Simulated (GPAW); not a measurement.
# K2S (Cmcm): the K K absorption edge, part 3 of 5

What does one-electron theory with a core hole give for the K K edge of K2S (Cmcm)?

GPAW 26.7.0; X-ray absorption from dipole matrix elements to empty bands, plane-wave PAW RPBE.

So far. Step 4 (Spectrum without a core hole, K atom 3): Main maxima below 28 eV (height): 2.5 eV (1.28), 7.8 eV (1.14), 15.1 eV (1.31) and 21.7 eV (1.18). 

## Step 6: Spectrum with FCH, K atom 1

The holes are 8.3 Å apart. In GPAW the data set carries the hole's charge, so charge=0 means a charged cell and charge=-1 a neutral one. The excited electron is left out and a uniform background balances the charge. After the field has converged, empty bands are computed with the density fixed and the dipole matrix elements are summed.

Input file xas.py:

```python
import numpy as np
from ase import Atoms
from ase.parallel import parprint, paropen
from gpaw import GPAW, PW, FermiDirac, Mixer, MixerDif, setup_paths
from gpaw.test import gen
setup_paths.insert(0, '.')
gen('K', name='fch1s', xcname='RPBE', corehole=(1, 0, 1), write_xml=True)
from gpaw.mpi import world
world.barrier()

atoms = Atoms('K12S6',
    cell=[[2.54698, 4.3858, -6.5294],
     [2.54698, -4.3858, -6.5294],
     [-5.09396, 0, -6.5294]],
    scaled_positions=[[0.83333333, 0.83333333, 0.83333333],
     [0.16666667, 0.16666667, 0.16666667],
     [0.5, 0.5, 0.5],
     [0, 0, 0],
     [0.33333333, 0.33333333, 0.33333333],
     [0.66666667, 0.66666667, 0.66666667],
     [0.75966667, 0.07366667, 0.41666667],
     [0.093, 0.407, 0.75],
     [0.42633333, 0.74033333, 0.08333333],
     [0.24033333, 0.92633333, 0.58333333],
     [0.57366667, 0.25966667, 0.91666667],
     [0.907, 0.593, 0.25],
     [0.07566667, 0.75766667, 0.41666667],
     [0.409, 0.091, 0.75],
     [0.74233333, 0.42433333, 0.08333333],
     [0.92433333, 0.24233333, 0.58333333],
     [0.25766667, 0.57566667, 0.91666667],
     [0.591, 0.909, 0.25]],
    pbc=True)
atoms.calc = calc = GPAW(legacy_gpaw=True, mode=PW(430), xc='RPBE', setups={0: 'fch1s'},
    kpts={'size': (3, 3, 3), 'gamma': True}, occupations=FermiDirac(0.02),
    charge=0, mixer=Mixer(0.1, 5, 50), maxiter=150,
    convergence={'density': 0.0001}, txt='scf.txt')
energy = atoms.get_potential_energy() + calc.get_reference_energy()
ef = calc.get_fermi_level()
out = dict(energy=energy, fermi=ef, forces=atoms.get_forces().tolist())
parprint(f'all-electron energy {energy:.4f} eV, Fermi level {ef:.4f} eV')
ev = np.array([[calc.get_eigenvalues(k, s) for k in range(len(calc.get_ibz_k_points()))] for s in range(calc.get_number_of_spins())])
out['homo'], out['lumo'], out['counts'] = ev[ev < ef].max(), ev[ev > ef].min(), sorted(set((ev < ef).sum((0, 2)).tolist()))
out['filled'] = (ev[:, 0] < ef).sum(1).tolist()

from ase.units import Ha
from gpaw.xas import dipole_matrix_elements
nb = int(calc.get_number_of_electrons() / 2) + 262
top, nb = nb, nb + 8 + nb // 12
nscf = calc.fixed_density(kpts={'size': (3, 3, 3), 'gamma': True}, nbands=nb,
    convergence={'bands': top, 'eigenstates': 1e-5}, maxiter=60, txt='nscf.txt')
cell = atoms.cell.array
ops = [cell.T @ U.T @ np.linalg.inv(cell.T) for U in nscf.wfs.kd.symmetry.op_scc]
filled = [72]  # bands filled in the ground state, by spin
E = np.arange(-6, 34, 0.1)
fwhm = np.interp(E, [4, 25], [0.9, 3.5])
Y, X, zero, highest = 0, 0, 1e9, 1e9
for spin in range(nscf.get_number_of_spins()):
    wfs = nscf.wfs
    A = dipole_matrix_elements(wfs.setups[0])
    eps = np.zeros((wfs.kd.nibzkpts, nb))
    d = np.zeros((3, A.shape[1], wfs.kd.nibzkpts, nb), complex)
    for kpt in wfs.kpt_u:
        if kpt.s == spin and 0 in kpt.P_ani:
            eps[kpt.k] = kpt.eps_n * Ha
            d[:, :, kpt.k] = (kpt.weight * wfs.nspins / 2) ** 0.5 * np.inner(A, kpt.P_ani[0])
    world.sum(eps)
    world.sum(d)
    T = np.einsum('amkn,bmkn->abkn', d, d.conj()).real
    T = sum(np.einsum('ai,ijkn,bj->abkn', R, T, R) for R in ops) / len(ops)
    empty = np.ones_like(eps, bool) & (np.arange(nb) >= filled[spin])
    zero, highest = min(zero, eps[empty].min()), min(highest, eps[:, top - 1].min())
    lines = [(eps, T, empty)] if spin == 0 else lines + [(eps, T, empty)]
for eps, T, empty in lines:
    f = np.einsum('aakn->akn', T).reshape(3, -1)
    x = eps.ravel() - zero
    w = np.interp(x, E, fwhm) / 2.35482
    g = np.exp(-0.5 * ((E[:, None] - x) / w) ** 2) / (w * (2 * np.pi) ** 0.5)
    Y = Y + (f * empty.ravel()) @ g.T
    X = X + (f * ~empty.ravel()) @ g.T
out.update(E=E.round(2).tolist(), xas=Y.tolist(), xes=X.tolist(), zero=zero, valid=highest - zero, nk=len(eps), nb=nb)
for i in range(0, len(E), 10):
    parprint(f'{E[i]:7.2f}', *(f'{v:10.3e}' for v in Y[:, i]))
import json
with paropen('out.json', 'w') as f:
    json.dump(out, f)
```

Command:

```
$ OMP_NUM_THREADS=1 mpirun -n 4 gpaw python xas.py
```

Numbers of over 12 decimals in the logs are rounded to 6 here.

Output:

```text
Input parameters:
  convergence: {density: 0.0001}
  kpts: {gamma: True,
         size: (3, 3, 3)}
  maxiter: 150
  mixer: {backend: pulay,
          beta: 0.1,
          method: separate,
          nmaxold: 5,
          weight: 50}
  mode: {ecut: 430.0,
         name: pw}
  occupations: {fixmagmom: False,
                name: fermi-dirac,
                width: 0.02}
  setups: {0: fch1s}
  xc: RPBE

Initialize ...

[... PAW data sets ...]

Reference energy: -258177.368030  # eV

Spin-paired calculation

[... convergence settings ...]
Symmetries present (total): 1
  [... symmetry matrices ...]

27 k-points: 3 x 3 x 3 Monkhorst-Pack grid
14 k-points in the irreducible part of the Brillouin zone
       k-points in crystal coordinates                weights
   0:     0.00000000    0.00000000    0.00000000          1/27
   1:     0.00000000    0.00000000    0.33333333          2/27
   2:     0.00000000    0.33333333   -0.33333333          2/27
   3:     0.00000000    0.33333333    0.00000000          2/27
   4:     0.00000000    0.33333333    0.33333333          2/27
   5:     0.33333333   -0.33333333   -0.33333333          2/27
   6:     0.33333333   -0.33333333    0.00000000          2/27
   7:     0.33333333   -0.33333333    0.33333333          2/27
   8:     0.33333333    0.00000000   -0.33333333          2/27
   9:     0.33333333    0.00000000    0.00000000          2/27
          ...
  13:     0.33333333    0.33333333    0.33333333          2/27

Wave functions: Plane wave expansion
  Cutoff energy: 430.000 eV
  Number of coefficients (min, max): 8823, 8885
  Pulay-stress correction: 0.000000 eV/Ang^3 (de/decut=0.000000)
  Using FFTW library
  Wavefunction extrapolation:
    Improved wavefunction reuse through dual PAW basis

Occupation numbers: Fermi-Dirac:
  width: 0.0200  # eV

Eigensolver
   Davidson(niter=2)

Densities:
  Coarse grid: 40*40*40 grid
  Fine grid: 80*80*80 grid
  Total Charge: 1.000000

Density mixing:
  Method: separate
  Backend: pulay
  Linear mixing parameter: 0.1
  old densities: 5
  Width of damping distribution: 1.1
  Damping of long wavelength oscillations: 50

[... Hamiltonian set-up ...]
Number of atoms: 18
Number of atomic orbitals: 84
Number of bands in calculation: 84
Number of valence electrons: 144
Bands to converge: occupied

... initialized

Initializing position-dependent things.

Density initialized from atomic densities
Creating initial wave functions:
  84 bands from LCAO basis set

               K

               K

               K
                 K
          S           S
        K           K
             S
               K S
          K           K
        S           S
             K
               K

               K

Atomic positions and initial magnetic moments

Positions:
   0 K      0.000000   -0.000000  -16.323500    ( 0.0000,  0.0000,  0.0000)
   1 K      0.000000    0.000000   -3.264700    ( 0.0000,  0.0000,  0.0000)
   2 K      0.000000    0.000000   -9.794100    ( 0.0000,  0.0000,  0.0000)
   3 K      0.000000    0.000000    0.000000    ( 0.0000,  0.0000,  0.0000)
   4 K     -0.000000   -0.000000   -6.529400    ( 0.0000,  0.0000,  0.0000)
   5 K     -0.000000    0.000000  -13.058800    ( 0.0000,  0.0000,  0.0000)
   6 K      0.000000    3.008659   -8.161750    ( 0.0000,  0.0000,  0.0000)
[...]
15 S     -0.000000    2.991116  -11.426450    ( 0.0000,  0.0000,  0.0000)
  16 S     -2.546980   -1.394684  -11.426450    ( 0.0000,  0.0000,  0.0000)
  17 S      2.546980   -1.394684  -11.426450    ( 0.0000,  0.0000,  0.0000)

Unit cell:
           periodic     x           y           z      points  spacing
  1. axis:    yes    2.546980    4.385800   -6.529400    40     0.1773
  2. axis:    yes    2.546980   -4.385800   -6.529400    40     0.1773
  3. axis:    yes   -5.093960    0.000000   -6.529400    40     0.1780

  Lengths:   8.267733   8.267733   8.281394
  Angles:   64.330713  64.330713  64.074687

Effective grid spacing dv^(1/3) = 0.1898

iter:   1   -71.683886
iter:   2   -67.997270   -1.27  -1.11
iter:   3   -62.631832   -0.94  -1.20
iter:   4   -62.525838   -1.80  -1.44
iter:   5   -62.781530   -2.17  -1.52
iter:   6   -62.540171   -2.03  -1.83
iter:   7   -62.522425   -2.78  -2.27
iter:   8   -62.514306c  -3.95  -2.40
iter:   9   -62.512801c  -3.84  -2.69
iter:  10   -62.512793c  -5.04  -3.04
iter:  11   -62.512878c  -5.47  -3.24
iter:  12   -62.512983c  -6.14  -3.30
iter:  13   -62.513049c  -5.86  -3.40
iter:  14   -62.513054c  -7.02  -3.65
iter:  15   -62.513063c  -6.42  -3.70
iter:  16   -62.513062c  -6.59  -4.08c
iter:  17   -62.513061c  -7.76c -4.41c

Converged after 17 iterations.

Dipole moment: (0.002673, -0.008552, -2.610416) |e|*Ang

Energy contributions relative to reference atoms: (reference = -258177.368030)

Kinetic:        +44.760480
Potential:      -26.368440
External:        +0.000000
XC:             -72.779612
Entropy (-ST):   -0.000000
Local:           -8.125489
SIC:             +0.000000
--------------------------
Free energy:    -62.513061
Extrapolated:   -62.513061

Showing only first 2 kpts
 Kpt  Band  Eigenvalues  Occupancy
  0    70      3.70204    2.00000
  0    71      4.28508    2.00000
  0    72      6.51949    0.00000
  0    73      7.26674    0.00000

  1    70      3.75817    2.00000
  1    71      4.04774    2.00000
  1    72      6.81219    0.00000
[...]
Fermi level: 4.73921

Gap: 2.234 eV
Transition (v -> c):
  (s=0, k=0, n=71, [0.00, 0.00, 0.00]) -> (s=0, k=0, n=72, [0.00, 0.00, 0.00])
No difference between direct/indirect transitions

Forces in eV/Ang:
  0 K    -0.00001    0.00000   -0.00001
  1 K     0.00447    0.00044    0.00223
  2 K    -0.00447   -0.00044   -0.00223
  3 K     0.00249    0.00302   -0.31686
  4 K    -0.00000   -0.00000   -0.00000
  5 K    -0.00249   -0.00302    0.31686
  6 K     0.24154   -0.91271    0.11255
[...]
15 S    -0.61199   -0.42450    0.33396
 16 S    -0.00813   -1.35459    0.30329
 17 S     0.62001   -0.43503    0.33270
Scalar-relativistic atomic RPBE calculation for K (Potassium, Z=19)
Core hole in 1s state (1s occupation: 1.0)
600 radial gridpoints.
|------------------------------------------------|
|------------------------------------------------|
[... the atom generator's iteration count ...]

Energy contributions:
-------------------------
Kinetic:     +470.973899
XC:           -27.951628
Potential:   -911.783143
-------------------------
Total:       -468.760873

state      eigenvalue         ekin         rmax
-----------------------------------------------
1s^1.0 :  -137.457512   179.065617        0.052
2s^2.0 :   -15.008419    31.298374        0.307
2p^6.0 :   -12.567239    30.925122        0.248
3s^2.0 :    -1.934122     6.050580        1.011
3p^6.0 :    -1.290120     5.144840        1.050
4s^1.0 :    -0.321448     0.790603        3.219
-----------------------------------------------
(units: Bohr and Hartree)

Generating PAW setup
Kinetic energy of the core from tauc = 428.859081
Cutoffs:
rc(s)=2.120
rc(p)=2.090
rc(d)=1.770
rc(vbar)=2.070
rc(comp)=2.090
rc(nct)=2.120

Kinetic energy of the core states: 427.213096
Charge: 1.0
Core electrons: 9.0
Valence electrons: 9.0
Pseudo-core charge: 0.000153
Shape function alpha=2.289
Pseudo-electron charge 6.230775
state    eigenvalue         norm
--------------------------------
3s(2) :    -1.934122     0.853706
4s(1) :    -0.321448     0.980372
3p(6) :    -1.290120     0.590473
*p    :    -0.290120
*d    :     0.000000
--------------------------------

Diagonalizing with gridspacing h=0.050

state   all-electron     PAW
-------------------------------
3s:      -1.934122    -1.934811
3p:      -1.290120    -1.291713
*d:                   -0.304939
*f:                   -0.037346
-------------------------------
all-electron energy -258239.8811 eV, Fermi level 4.7392 eV
[...]
31.00  1.028e-06  1.084e-06  1.286e-06
  32.00  1.123e-06  1.159e-06  1.377e-06
  33.00  1.075e-06  1.096e-06  1.326e-06
```

The job ended after 10 min (4 MPI ranks of Arm Neoverse V2, shared host; peak memory 0.8 GiB).

The K K spectrum, K atom 1, full core hole (charged cell) (energy from the lowest empty level; intensity scaled to a mean of 1 over the first 20 eV; polarised curves are means over the symmetry-equivalent atoms):

| E (eV) | isotropic | ε ∥ x | ε ∥ y | ε ∥ z |
| --- | --- | --- | --- | --- |
| -2.0 | 0.00 | 0.00 | 0.00 | 0.00 |
| -1.5 | 0.00 | 0.00 | 0.00 | 0.00 |
| -1.0 | 0.00 | 0.00 | 0.00 | 0.00 |
| -0.5 | 0.00 | 0.00 | 0.00 | 0.00 |
| 0.0 | 0.01 | 0.00 | 0.00 | 0.01 |
| 0.5 | 0.02 | 0.01 | 0.01 | 0.05 |
| 1.0 | 0.12 | 0.05 | 0.05 | 0.25 |
| 1.5 | 0.56 | 0.09 | 0.10 | 1.48 |
| 2.0 | 1.45 | 0.45 | 0.53 | 3.37 |
| 2.5 | 2.38 | 1.78 | 2.13 | 3.23 |
| 3.0 | 2.58 | 2.58 | 2.90 | 2.26 |
| 3.5 | 2.22 | 2.45 | 2.50 | 1.72 |
| 4.0 | 1.81 | 2.23 | 1.97 | 1.25 |
| 4.5 | 1.20 | 1.71 | 1.30 | 0.61 |
| 5.0 | 0.89 | 1.32 | 1.07 | 0.27 |
| 5.5 | 0.66 | 0.94 | 0.89 | 0.15 |
| 6.0 | 0.49 | 0.64 | 0.68 | 0.14 |
| 6.5 | 0.41 | 0.47 | 0.55 | 0.21 |
| 7.0 | 0.38 | 0.38 | 0.43 | 0.34 |
| 7.5 | 0.42 | 0.41 | 0.37 | 0.48 |
| 8.0 | 0.53 | 0.54 | 0.44 | 0.61 |
| 8.5 | 0.67 | 0.70 | 0.62 | 0.69 |
| 9.0 | 0.81 | 0.86 | 0.82 | 0.74 |
| 9.5 | 0.90 | 0.97 | 0.96 | 0.77 |
| 10.0 | 0.92 | 0.97 | 0.98 | 0.81 |
| 10.5 | 0.87 | 0.85 | 0.88 | 0.87 |
| 11.0 | 0.80 | 0.73 | 0.76 | 0.92 |
| 11.5 | 0.80 | 0.71 | 0.72 | 0.96 |
| 12.0 | 0.88 | 0.80 | 0.81 | 1.03 |
| 12.5 | 1.00 | 0.95 | 0.98 | 1.07 |
| 13.0 | 1.09 | 1.07 | 1.12 | 1.07 |
| 13.5 | 1.12 | 1.11 | 1.20 | 1.07 |
| 14.0 | 1.14 | 1.09 | 1.21 | 1.13 |
| 14.5 | 1.18 | 1.07 | 1.20 | 1.27 |
| 15.0 | 1.23 | 1.06 | 1.19 | 1.43 |
| 15.5 | 1.28 | 1.09 | 1.19 | 1.56 |
| 16.0 | 1.30 | 1.12 | 1.18 | 1.59 |
| 16.5 | 1.27 | 1.14 | 1.16 | 1.51 |
| 17.0 | 1.21 | 1.14 | 1.13 | 1.35 |
| 17.5 | 1.13 | 1.13 | 1.09 | 1.17 |
| 18.0 | 1.05 | 1.11 | 1.05 | 0.99 |
| 18.5 | 0.97 | 1.07 | 1.00 | 0.85 |
| 19.0 | 0.90 | 1.01 | 0.93 | 0.75 |
| 19.5 | 0.83 | 0.93 | 0.86 | 0.70 |
| 20.0 | 0.78 | 0.85 | 0.80 | 0.68 |
| 20.5 | 0.74 | 0.80 | 0.74 | 0.69 |
| 21.0 | 0.72 | 0.77 | 0.70 | 0.70 |
| 21.5 | 0.73 | 0.78 | 0.69 | 0.72 |
| 22.0 | 0.76 | 0.81 | 0.72 | 0.74 |
| 22.5 | 0.80 | 0.86 | 0.77 | 0.77 |
| 23.0 | 0.85 | 0.91 | 0.84 | 0.79 |
| 23.5 | 0.89 | 0.95 | 0.90 | 0.82 |
| 24.0 | 0.92 | 0.96 | 0.96 | 0.83 |
| 24.5 | 0.93 | 0.96 | 0.99 | 0.82 |
| 25.0 | 0.92 | 0.95 | 1.01 | 0.81 |
| 25.5 | 0.90 | 0.92 | 1.00 | 0.79 |
| 26.0 | 0.88 | 0.88 | 0.98 | 0.77 |
| 26.5 | 0.85 | 0.83 | 0.95 | 0.77 |
| 27.0 | 0.83 | 0.79 | 0.92 | 0.78 |
| 27.5 | 0.82 | 0.75 | 0.89 | 0.81 |
| 28.0 | 0.82 | 0.73 | 0.87 | 0.86 |
| 28.5 | 0.84 | 0.73 | 0.86 | 0.93 |
| 29.0 | 0.88 | 0.76 | 0.88 | 1.00 |

Main maxima below 28 eV (height): 2.8 eV (2.63), 9.9 eV (0.92), 16.0 eV (1.30) and 24.5 eV (0.93). 

The hole costs E(hole) − E(ground) = 3618.61 eV, and the lowest empty level of the hole cell on the spectrum's mesh lies at 6.52 eV, which puts the zero at 3625.13 eV. One term is added: -19.86 eV, since the hole is spin-paired here and a spin-polarised one costs that much less in the free atom (computed apart). The photon energy is then 3605.27 eV. The tabulated edge of the element is 3608.4 eV. The functional and the charged cell's background leave an error of a few eV in such absolute values.

## Step 7: Spectrum with FCH, K atom 3

The holes are 8.3 Å apart. The excited electron is left out and a uniform background balances the charge. After the field has converged, empty bands are computed with the density fixed and the dipole matrix elements are summed.

Changes to xas.py since step 6:

```diff
@@ -33,3 +33,3 @@
     pbc=True)
-atoms.calc = calc = GPAW(legacy_gpaw=True, mode=PW(430), xc='RPBE', setups={0: 'fch1s'},
+atoms.calc = calc = GPAW(legacy_gpaw=True, mode=PW(430), xc='RPBE', setups={6: 'fch1s'},
     kpts={'size': (3, 3, 3), 'gamma': True}, occupations=FermiDirac(0.02),
@@ -59,3 +59,3 @@
     wfs = nscf.wfs
-    A = dipole_matrix_elements(wfs.setups[0])
+    A = dipole_matrix_elements(wfs.setups[6])
     eps = np.zeros((wfs.kd.nibzkpts, nb))
@@ -63,5 +63,5 @@
     for kpt in wfs.kpt_u:
-        if kpt.s == spin and 0 in kpt.P_ani:
+        if kpt.s == spin and 6 in kpt.P_ani:
             eps[kpt.k] = kpt.eps_n * Ha
-            d[:, :, kpt.k] = (kpt.weight * wfs.nspins / 2) ** 0.5 * np.inner(A, kpt.P_ani[0])
+            d[:, :, kpt.k] = (kpt.weight * wfs.nspins / 2) ** 0.5 * np.inner(A, kpt.P_ani[6])
     world.sum(eps)
```

Output:

```text
Input parameters:
  convergence: {density: 0.0001}
  kpts: {gamma: True,
         size: (3, 3, 3)}
  maxiter: 150
  mixer: {backend: pulay,
          beta: 0.1,
          method: separate,
          nmaxold: 5,
          weight: 50}
  mode: {ecut: 430.0,
         name: pw}
  occupations: {fixmagmom: False,
                name: fermi-dirac,
                width: 0.02}
  setups: {6: fch1s}
  xc: RPBE

Initialize ...

[...]
*p    :    -0.290120
*d    :     0.000000
--------------------------------

Diagonalizing with gridspacing h=0.050

state   all-electron     PAW
-------------------------------
3s:      -1.934122    -1.934811
3p:      -1.290120    -1.291713
*d:                   -0.304939
*f:                   -0.037346
-------------------------------
all-electron energy -258241.1495 eV, Fermi level 4.8442 eV
[...]
32.00  9.919e-07  8.972e-07  9.384e-07
  33.00  8.380e-07  7.439e-07  8.879e-07
[key lines of the parts left out:]
Converged after 17 iterations.
Dipole moment: (-0.097024, 0.690067, 0.217719) |e|*Ang
Free energy:    -63.781491
Fermi level: 4.84416
```

Run time: 11 min. Hardware: 4 MPI ranks; peak memory 0.8 GiB; 42 min of CPU time.

The K K spectrum, K atom 3, full core hole (charged cell) (energy from the lowest empty level; intensity scaled to a mean of 1 over the first 20 eV; polarised curves are means over the symmetry-equivalent atoms):

| E (eV) | isotropic | ε ∥ x | ε ∥ y | ε ∥ z |
| --- | --- | --- | --- | --- |
| -2.0 | 0.00 | 0.00 | 0.00 | 0.00 |
| -1.5 | 0.00 | 0.00 | 0.00 | 0.00 |
| -1.0 | 0.00 | 0.00 | 0.00 | 0.00 |
| -0.5 | 0.01 | 0.01 | 0.02 | 0.00 |
| 0.0 | 0.18 | 0.23 | 0.31 | 0.01 |
| 0.5 | 0.68 | 1.00 | 1.02 | 0.03 |
| 1.0 | 0.68 | 1.04 | 0.93 | 0.08 |
| 1.5 | 0.71 | 0.79 | 0.76 | 0.57 |
| 2.0 | 1.33 | 1.16 | 0.86 | 1.96 |
| 2.5 | 1.46 | 1.34 | 0.82 | 2.22 |
| 3.0 | 1.20 | 1.33 | 0.85 | 1.42 |
| 3.5 | 1.10 | 1.16 | 0.93 | 1.21 |
| 4.0 | 1.02 | 1.03 | 0.84 | 1.19 |
| 4.5 | 1.04 | 1.19 | 0.82 | 1.10 |
| 5.0 | 1.09 | 1.26 | 0.96 | 1.04 |
| 5.5 | 0.90 | 0.90 | 0.93 | 0.87 |
| 6.0 | 0.60 | 0.50 | 0.66 | 0.66 |
| 6.5 | 0.54 | 0.42 | 0.49 | 0.71 |
| 7.0 | 0.70 | 0.54 | 0.56 | 1.00 |
| 7.5 | 0.88 | 0.67 | 0.74 | 1.23 |
| 8.0 | 0.97 | 0.75 | 0.91 | 1.26 |
| 8.5 | 1.04 | 0.85 | 1.08 | 1.18 |
| 9.0 | 1.15 | 1.03 | 1.35 | 1.07 |
| 9.5 | 1.19 | 1.15 | 1.50 | 0.91 |
| 10.0 | 1.10 | 1.12 | 1.40 | 0.78 |
| 10.5 | 1.00 | 1.02 | 1.24 | 0.73 |
| 11.0 | 0.97 | 0.98 | 1.18 | 0.75 |
| 11.5 | 1.00 | 1.02 | 1.19 | 0.80 |
| 12.0 | 1.03 | 1.09 | 1.18 | 0.84 |
| 12.5 | 1.05 | 1.14 | 1.12 | 0.88 |
| 13.0 | 1.09 | 1.23 | 1.10 | 0.95 |
| 13.5 | 1.17 | 1.36 | 1.14 | 1.02 |
| 14.0 | 1.24 | 1.48 | 1.22 | 1.03 |
| 14.5 | 1.25 | 1.51 | 1.24 | 1.00 |
| 15.0 | 1.21 | 1.43 | 1.19 | 1.01 |
| 15.5 | 1.14 | 1.26 | 1.07 | 1.11 |
| 16.0 | 1.08 | 1.06 | 0.91 | 1.28 |
| 16.5 | 1.03 | 0.87 | 0.77 | 1.45 |
| 17.0 | 0.99 | 0.76 | 0.69 | 1.51 |
| 17.5 | 0.95 | 0.72 | 0.68 | 1.44 |
| 18.0 | 0.92 | 0.75 | 0.72 | 1.29 |
| 18.5 | 0.91 | 0.82 | 0.81 | 1.11 |
| 19.0 | 0.93 | 0.91 | 0.91 | 0.97 |
| 19.5 | 0.96 | 0.99 | 1.00 | 0.88 |
| 20.0 | 0.99 | 1.05 | 1.08 | 0.83 |
| 20.5 | 1.01 | 1.09 | 1.13 | 0.82 |
| 21.0 | 1.03 | 1.11 | 1.17 | 0.82 |
| 21.5 | 1.04 | 1.11 | 1.20 | 0.83 |
| 22.0 | 1.04 | 1.09 | 1.20 | 0.83 |
| 22.5 | 1.02 | 1.06 | 1.19 | 0.82 |
| 23.0 | 1.00 | 1.02 | 1.17 | 0.81 |
| 23.5 | 0.96 | 0.97 | 1.13 | 0.80 |
| 24.0 | 0.93 | 0.92 | 1.08 | 0.79 |
| 24.5 | 0.90 | 0.87 | 1.04 | 0.80 |
| 25.0 | 0.89 | 0.84 | 1.02 | 0.81 |
| 25.5 | 0.88 | 0.82 | 1.00 | 0.84 |
| 26.0 | 0.89 | 0.81 | 0.99 | 0.87 |
| 26.5 | 0.90 | 0.81 | 0.98 | 0.90 |
| 27.0 | 0.91 | 0.82 | 0.97 | 0.93 |
| 27.5 | 0.92 | 0.82 | 0.96 | 0.96 |
| 28.0 | 0.92 | 0.84 | 0.95 | 0.99 |

Main maxima below 27 eV (height): 0.7 eV (0.78), 2.3 eV (1.51), 4.9 eV (1.09), 9.4 eV (1.19), 14.3 eV (1.25) and 21.6 eV (1.04). 

The hole costs E(hole) − E(ground) = 3617.34 eV, and the lowest empty level of the hole cell on the spectrum's mesh lies at 7.22 eV, which puts the zero at 3624.56 eV. With the free-atom term of -19.86 eV for this edge, the photon energy is 3604.70 eV.

(Part 3 of 5 ends here.)

[Banner, clock and machine lines of the logs are left out without a mark of their own.]

[Logs are printed without paths, hosts, clocks, repeated set-up lines and the standing remarks that a program may print on its own settings, such as how far it seeks lower states.]

[Hosts, paths, dates, database ids (printed as entryN), source tags and the programs' standing remarks are cut or masked in the printed files.]

[Lists of maxima count a maximum above −3 eV only where it reaches 4 % of the highest in the window and stands out from its surroundings by 2 % of it (1.5 % where it reaches 55 %); shoulders and weaker maxima are passed over, and of the rest the first, up to two pre-edge ones and the few strongest are named.]
